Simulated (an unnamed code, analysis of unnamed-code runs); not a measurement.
## Formation energy and levels of the self-interstitial Al_i (6-fold void) in AlAs (F-43m)

Aim: at which Fermi levels does Al_i (6-fold void) in AlAs (F-43m) change its charge? The model is a cell of 54 host atoms with 1 Al put in.

Method: place-levels on PBE runs: charge-transition levels and formation energies with image-charge correction and potential alignment at the atomic sites; PAW set soft_1, in the unnamed code.

**1. Set-up**

The cell holds 55 atoms: 28 Al and 27 As. Its edges and angles: a = 12.150 Å, b = 12.150 Å, c = 12.150 Å, α = 60.0°, β = 60.0°, γ = 60.0°. It derives from AlAs (space group F-43m). Nearest the centre at fractional (0.208, 0.208, 0.708): Al55 at 0.00 Å, As6 at 2.37 Å, Al23 at 2.37 Å, Al11 at 2.37 Å, As24 at 2.37 Å, As12 at 2.37 Å, Al29 at 2.37 Å, As22 at 3.72 Å.

Structure file:

```xyz
55
Lattice="0.0000 8.5915 8.5915 8.5915 0.0000 8.5915 8.5915 8.5915 0.0000" Properties=species:S:1:pos:R:3 pbc="T T T"
Al    0.0000    0.0000    0.0000
As    1.4319    1.4319    1.4319
Al    2.8638    2.8638    0.0000
As    4.2957    4.2957    1.4319
Al    5.7276    5.7276    0.0000
As    7.1596    7.1596    1.4319
Al    2.8638    0.0000    2.8638
As    4.2957    1.4319    4.2957
Al    5.7276    2.8638    2.8638
As    7.1596    4.2957    4.2957
Al    8.5915    5.7276    2.8638
As   10.0234    7.1596    4.2957
Al    5.7276    0.0000    5.7276
As    7.1596    1.4319    7.1596
Al    8.5915    2.8638    5.7276
As   10.0234    4.2957    7.1596
Al   11.4553    5.7276    5.7276
As   12.8872    7.1596    7.1596
Al    0.0000    2.8638    2.8638
As    1.4319    4.2957    4.2957
Al    2.8638    5.7276    2.8638
As    4.2957    7.1596    4.2957
Al    5.7276    8.5915    2.8638
As    7.1596   10.0234    4.2957
Al    2.8638    2.8638    5.7276
As    4.2957    4.2957    7.1596
Al    5.7276    5.7276    5.7276
As    7.1596    7.1596    7.1596
Al    8.5915    8.5915    5.7276
As   10.0234   10.0234    7.1596
Al    5.7276    2.8638    8.5915
As    7.1596    4.2957   10.0234
Al    8.5915    5.7276    8.5915
As   10.0234    7.1596   10.0234
Al   11.4553    8.5915    8.5915
As   12.8872   10.0234   10.0234
Al    0.0000    5.7276    5.7276
As    1.4319    7.1596    7.1596
Al    2.8638    8.5915    5.7276
As    4.2957   10.0234    7.1596
Al    5.7276   11.4553    5.7276
As    7.1596   12.8872    7.1596
Al    2.8638    5.7276    8.5915
As    4.2957    7.1596   10.0234
Al    5.7276    8.5915    8.5915
As    7.1596   10.0234   10.0234
Al    8.5915   11.4553    8.5915
As   10.0234   12.8872   10.0234
Al    5.7276    5.7276   11.4553
As    7.1596    7.1596   12.8872
Al    8.5915    8.5915   11.4553
As   10.0234   10.0234   12.8872
Al   11.4553   11.4553   11.4553
As   12.8872   12.8872   12.8872
Al    7.8755    7.8755    3.5798
```

Screening for the image-charge correction: ε∞ = 9.51, ε0 = 11.54, computed on the host (DFPT, PBEsol, on the r2SCAN cell), and a cell off the functional's own equilibrium shifts the ionic part.

The cell's shortest repeat is 12.2 Å.

**2. What was run first**

A transition level is the Fermi level at which two charge states cost the same, so each charge needs its own total energy, at its own relaxed structure.

Each atom starts 0.05 Å or so off its site in a random direction: a symmetric start keeps its symmetry, and would miss off-centre moves and Jahn–Teller distortions. Forces are taken at the zone centre alone. The cell holds 1 electron fewer than the neutral one, with a uniform background that keeps it neutral on the whole.

The sampling was tested on the host first: at the k-points planned (1x1x1 Gamma-centred) its energy lies 0.209 eV an atom from the dense-mesh value, so the final energies take a denser sampling.

One state's input; the others differ in charge, spin, start and seed, and in occupations where the table says so.

qp1.relax_smeared/input.yaml reads:

```yaml
crystal:
  lattice:
    - [0.0, 2.86382453, 2.86382453]
    - [2.86382453, 0.0, 2.86382453]
    - [2.86382453, 2.86382453, 0.0]
  atoms:
    - { symbol: Al, position: [0.0, 0.0, 0.0] }
    - { symbol: As, position: [0.25, 0.25, 0.25] }
  supercell: [3, 3, 3]
  defects:
    - { interstitial: { symbol: Al, position: [0.208333, 0.208333, 0.708333] } }
total_charge: 1
basis:
  ecutwfc: 420
  xc_grid: 2
hamiltonian:
  xc: pbe
  pseudopotentials: { kind: paw, paw: { folder: soft_1 } }
kpoints:
  mp_grid: { grid: [1, 1, 1] }
scf:
  occupations: { method: fermi_dirac, width: 0.01 }
  max_iter: 100
output:
  forces: true
  charged_corrections: { epsilon: 9.51, static_epsilon: 11.54 }
relax:
  f_tol: 0.01
  max_steps: 80
  random_displacement: { amplitude: 0.05, seed: 252 }
checkpoint:
  write: "../qp1.relax_smeared.run"
  compress: false
  write_wavefunctions: true
  write_every: 100000
```

On the command line:

```sh
$ dft run input.yaml --threads 4 --pin off --max-ram 11304MiB --backend cpu --events-out ev --progress --plain --runs-dir out
```

The relaxed structure is kept and the sampling changed to a 2×2×2 shifted mesh.

The run of this state that the levels use, under PBE:

qp1.point/input.yaml reads:

```yaml
crystal:
  checkpoint: "../qp1.relax_smeared.run"
  host: checkpoint
total_charge: 1
basis:
  ecutwfc: 420
  xc_grid: 2
hamiltonian:
  xc: pbe
  pseudopotentials: { kind: paw, paw: { folder: soft_1 } }
kpoints:
  mp_grid: { grid: [2, 2, 2], shift: [0.5, 0.5, 0.5] }
scf:
  occupations: { method: fermi_dirac, width: 0.01 }
  max_iter: 100
output:
  forces: true
  eigenvalues: true
  charged_corrections:
    epsilon: 9.51
    static_epsilon: 11.54
    defect_position: [0.208333, 0.208333, 0.708333]
  eigenstates: { localisation: true }
  populations: true
  band_densities: [{ bands: [v1, v1] }, { bands: [c1, c1] }]
  write_density: true
  write_potential: true
  volumetric_format: npy
checkpoint:
  read: "../qp1.relax_smeared.run"
  write: "../qp1.point.run"
  compress: false
  write_wavefunctions: false
  write_every: 100000
```

Relaxations under PBE at the zone centre alone; times on 4 threads of Arm Neoverse V2, shared host:

```
charge  moment (μB)  occupations    outcome  steps  largest displacement against the far atoms (Å)     time
    +1            0  fermi-dirac  converged      8                                            1.23  1.7 min
    +2            1  fermi-dirac  converged      9                                            1.18  3.5 min
```

Single points under PBE at a 2×2×2 shifted mesh; times on 4 threads of Arm Neoverse V2, shared host:

```
charge  moment (μB)  occupations    outcome     time
    +1            0  fermi-dirac  converged  1.9 min
    +2            1  fermi-dirac  converged  4.6 min
```

Distances (Å) from Al55 to the nearest atoms after relaxation with PBE:

```
charge  moment (μB)       1.       2.       3.       4.       5.       6.
    +1            0  Al 2.63  Al 2.63  Al 2.63  Al 2.63  As 2.84  As 2.84
    +2            1  Al 2.66  Al 2.66  Al 2.66  Al 2.66  As 2.78  As 2.78
```

**3. place-levels, PBE**

A charged cell interacts with its images and the background, and its potential has another zero than the host's. place-levels removes the first by a point-charge model, screened by the static dielectric constant since the ions have relaxed around the charge, and the second by comparing potentials at atoms far from the defect.

The host is a run of the defect-free crystal in the same cutoffs, grids and k-points, so that basis and sampling errors cancel in part in the differences. The host is run in a cell of 2 atoms on a matching mesh. Its band edges are searched through the zone by a band path, so the gap is smaller than, or equal to, that on the mesh. Chemical potentials are energies per atom of Al (fcc), run with the same functional and cutoff.

levels.point.yaml reads:

```yaml
host:
  run: host.point.run
states: [qp1.point.run, qp2_M1.point.run]
geometry_from:
  qp1.point.run: qp1.relax_smeared.run
  qp2_M1.point.run: qp2_M1.relax_smeared.run
chemical_potentials:
  Al:
    energy: -537.508808
    dataset: <sha256 of the dataset>
epsilon: 9.51
static_epsilon: 11.54
vertical:
  - { from: qp1.point.run, to: qp1.point_neutral.run }
  - { from: qp2_M1.point.run, to: qp2_M1.point_neutral.run }
```

On the command line:

```sh
$ dft place-levels levels.point.yaml -- --threads 4 --pin off --max-ram 11304MiB
```

Numbers of over 12 decimals in the logs are rounded to 6 here.

Log:

```text
[... repeated set-up lines and file paths are left out, and long positions are rounded to six places ...]
(+2/+1) 0.229 eV above the valence edge, 1.275 eV under the conduction edge
formation energy of charge +2: +1.590 eV with the Fermi level at the valence edge
formation energy of charge +1: +1.818 eV with the Fermi level at the valence edge
vertical +1 to 0: no energy, since no alignment is typed
  the change from vertical[0].from (qp1.point.run) to vertical[0].to (qp1.point_neutral.run): by its potential at epsilon 9.51 it stands at 0.282 0.281 0.621, with an rms radius of about 5.4 Å (3.1 3.1 3.1 Å across the planes of the cell's vectors); [...]
vertical +2 to 0: no energy, since no alignment is typed
  the change from vertical[1].from (qp2_M1.point.run) to vertical[1].to (qp2_M1.point_neutral.run): by its potential at epsilon 9.51 it stands at 0.284 0.284 0.628, with an rms radius of about 4.2 Å (2.4 2.4 2.4 Å across the planes of the cell's vectors); [...]
  edges by pbe, gap 1.504 eV; the host is sampled to repeats of 24.30 Å
  the defect's cells are sampled to repeats of 24.30 Å, like sampling
  charge +2: -146202.2550 eV with its correction of +0.899 eV, at epsilon 11.54, aligned at sites: +0.1167 eV, mean over 16 atomic sites at or beyond 6.08 Å from the defect at [0.2083, 0.2083, 0.7083], with +0.000000 for the charge's moments and without [...]
  charge +1: -146196.2875 eV with its correction of +0.293 eV, at epsilon 11.54, aligned at sites: +0.1262 eV, mean over 16 atomic sites at or beyond 6.08 Å from the defect at [0.2083, 0.2083, 0.7083], with -0.000000 for the charge's moments and without [...]
  of states[1] (qp2_M1.point.run): it parts from the run at its places by a charge that spreads by about 2.4 Å along one vector (1.7 Å or more is wide), by its potential at epsilon 9.51, taken for that of held ions (one typed too small widens it), where the [...]
  of states[0] (qp1.point.run): it parts from the run at its places by a charge that spreads by about 3.1 Å along one vector (1.7 Å or more is wide), by its potential at epsilon 9.51, taken for that of held ions (one typed too small widens it), where the cell [...]
  of vertical[0].from (qp1.point.run): it parts from the run at its places by a charge that spreads by about 3.1 Å along one vector (1.7 Å or more is wide), by its potential at epsilon 9.51, taken for that of held ions (one typed too small widens it), where [...]
  vertical[0].to (qp1.point_neutral.run): levels filled in part (TS 0.001 eV): its energy is of no whole electron's
  of vertical[0].to (qp1.point_neutral.run): its moments are held at its close (magnetization.spin_locking), by a field of 0.009 eV a Bohr magneton, and its energy and levels are of the state that this holds: a run that lets them go can end lower
  of vertical[1].from (qp2_M1.point.run): its moments are held at its close (magnetization.spin_locking), by a field of 0.071 eV a Bohr magneton, and its energy and levels are of the state that this holds: a run that lets them go can end lower; [...]
  of vertical[1].to (qp2_M1.point_neutral.run): it set out from the moments of a save, which an earlier run chose (saved_moments_taken)
```

The job ended after 0.28 s (4 threads of Arm Neoverse V2, shared host).

Levels between the charges placed, in eV above the valence top:

```
     gap (eV)  (+2/+1)
PBE      1.50     0.23
```

Corrections by state:

```
charge  moment (μB)  image terms and alignment (eV)  band filling (eV)  ε used  over the lowest of its charge, as the program ranks them, band filling apart (eV)
    +2          1.0                           0.899                  -   11.54                                                                              0.000
    +1          0.0                           0.293                  -   11.54                                                                              0.000
```

The charged structures listed were also run neutral, and place-levels reads from each pair, by the potential or the spins, how wide the charge is by which they differ; that can be the carrier of either run.

```
charge  rms radius (Å)  spread where it is widest against the cell (Å)  wide from (Å)  reading
    +2             4.2                                            2.43           1.72     wide
    +1             5.4                                            3.10           1.72     wide
```

The neutral runs of these pairs need not share the spin of the lowest neutral state, and very wide values only mean spread over the cell.

From the program's caveats on the states, each cut to its opening words:

- charge +2 (1 μB): it parts from the run at its places by a charge that spreads by about 2.4 Å along one vector (1.7 Å or more is wide), by its potential at epsilon 9.51, taken [...]
- charge +2 (1 μB): the host's ions (past the first shell or, of a walk that freed a part, those that it held) aren't shown at rest: they stand up to 0.124 Å off their sites, 1.08 [...]
- charge +2 (1 μB): its moments are held at its close (magnetization.spin_locking), by a field of 0.071 eV a Bohr magneton, and its energy and levels are of the state that this [...]
- charge +1: it parts from the run at its places by a charge that spreads by about 3.1 Å along one vector (1.7 Å or more is wide), by its potential at epsilon 9.51, taken [...]
- charge +1: the host's ions (past the first shell or, of a walk that freed a part, those that it held) aren't shown at rest: they stand up to 0.131 Å off their sites, 2.21 [...]

The host's formation energy from the elements is -0.486 eV per atom; it sets how far the chemical potentials can move.

Limit set by the element alone; other compounds of these elements are not counted. Chemical potentials from the elements' reference states: Al 0.00 eV, As -0.97 eV. Formation energies (Al-rich), with the Fermi level at the valence top and at the conduction bottom (gap 1.50 eV):

```
charge  at valence top (eV)  at conduction bottom (eV)  correction included (eV)
    +2                 1.59                       4.60                      0.90
    +1                 1.82                       3.32                      0.29
```

Fermi level (eV), lowest formation energy (eV) and a bar from the least value:
```
     0.00       1.59 
     0.14       1.86 #####
     0.27       2.09 #########
     0.41       2.23 ###########
     0.55       2.36 #############
     0.68       2.50 ################
     0.82       2.64 ##################
     0.96       2.78 #####################
     1.09       2.91 #######################
     1.23       3.05 #########################
     1.37       3.19 ############################
     1.50       3.32 ##############################
```

Limit set by the element alone; other compounds of these elements are not counted. Chemical potentials from the elements' reference states: As 0.00 eV, Al -0.97 eV. Formation energies (As-rich), with the Fermi level at the valence top and at the conduction bottom (gap 1.50 eV):

```
charge  at valence top (eV)  at conduction bottom (eV)  correction included (eV)
    +2                 2.56                       5.57                      0.90
    +1                 2.79                       4.29                      0.29
```

```csv
Fermi level (eV),lowest formation energy (eV)
0.00,2.56
0.14,2.83
0.27,3.06
0.41,3.20
0.55,3.34
0.68,3.47
0.82,3.61
0.96,3.75
1.09,3.88
1.23,4.02
1.37,4.16
1.50,4.29
```

**4. What a wrong or other choice does**

A choice is tested by changing it alone.

levels.try0.yaml is levels.point.yaml with these lines changed:

```diff
-epsilon: 9.51
-static_epsilon: 11.54
+epsilon: 12.65
+static_epsilon: 15.35
```

On the command line:

```sh
$ dft place-levels levels.try0.yaml -- --threads 4 --pin off --max-ram 11304MiB
```

Log:

```text
(+2/+1) 0.311 eV above the valence edge, 1.194 eV under the conduction edge
formation energy of charge +2: +1.480 eV with the Fermi level at the valence edge
formation energy of charge +1: +1.791 eV with the Fermi level at the valence edge
vertical +1 to 0: no energy, since no alignment is typed
vertical +2 to 0: no energy, since no alignment is typed
  edges by pbe, gap 1.504 eV; the host is sampled to repeats of 24.30 Å
[... the lines on each state left out ...]
```

Run time: 0.22 s. Hardware: 4 threads of Arm Neoverse V2, shared host.

The change: dielectric constants a third too high.

Levels in eV above the valence top; the changed ones are not the defect's:

```
           gap (eV)  (+2/+1)
  changed      1.50     0.31
as set up      1.50     0.23
```

The largest shift is 0.08 eV.

**5. What came out**

| Quantity | Value |
| --- | --- |
| gap of the host | 1.50 eV (PBE) |
| level (plus 2/plus 1) | 0.23 eV above the valence top |
| lowest of the charges placed, just above the valence top (0.02 eV) | +2 |
| lowest of the charges placed, just below the conduction bottom (0.02 eV) | +1 |
| lowest formation energy at mid-gap of the charges run, Al-rich | 2.57 eV |
| lowest formation energy at mid-gap of the charges run, As-rich | 3.54 eV |

**Reading.** Of the charges placed (+1 and +2), the lowest changes at 0.23 eV (+2/+1) above the valence top, in a gap of 1.50 eV. (+2/+1) lies nearer to a band edge than the share of the finite-size correction in it (0.61 eV), and that correction holds for a localised charge alone. Charges above +2 and below +1 were not placed, so these runs say nothing of levels that involve them. States placed: +2 at 1 μB; +1 at 0 μB. Other spin states or structures, where not listed, weren't placed. At charge +1 and +2 the atom put in ends up to 1.2 Å from its starting place, so the name tells the start alone and the levels can join different sites. Keep in mind: PBE makes the gap too small and tends to spread out bound carriers; force components of up to 0.31 eV/Å remain in a run at the final settings.

[Logs are printed without paths, hosts, clocks, repeated set-up lines and the standing remarks that a program may print on its own settings, such as how far it seeks lower states.]

[Hosts, paths, dates, database ids (printed as entryN), source tags and the programs' standing remarks are cut or masked in the printed files.]

[Where a table of states has a column of steps, it counts the stored structures, which are thinned; the runs took as many ionic steps or more.]

[A defect's name tells the site on which it was built; relaxed atoms can leave that site.]

[For some hosts the program warned that the k-mesh of the response run may be too coarse for force constants and the static dielectric constant; such warnings are not shown here.]
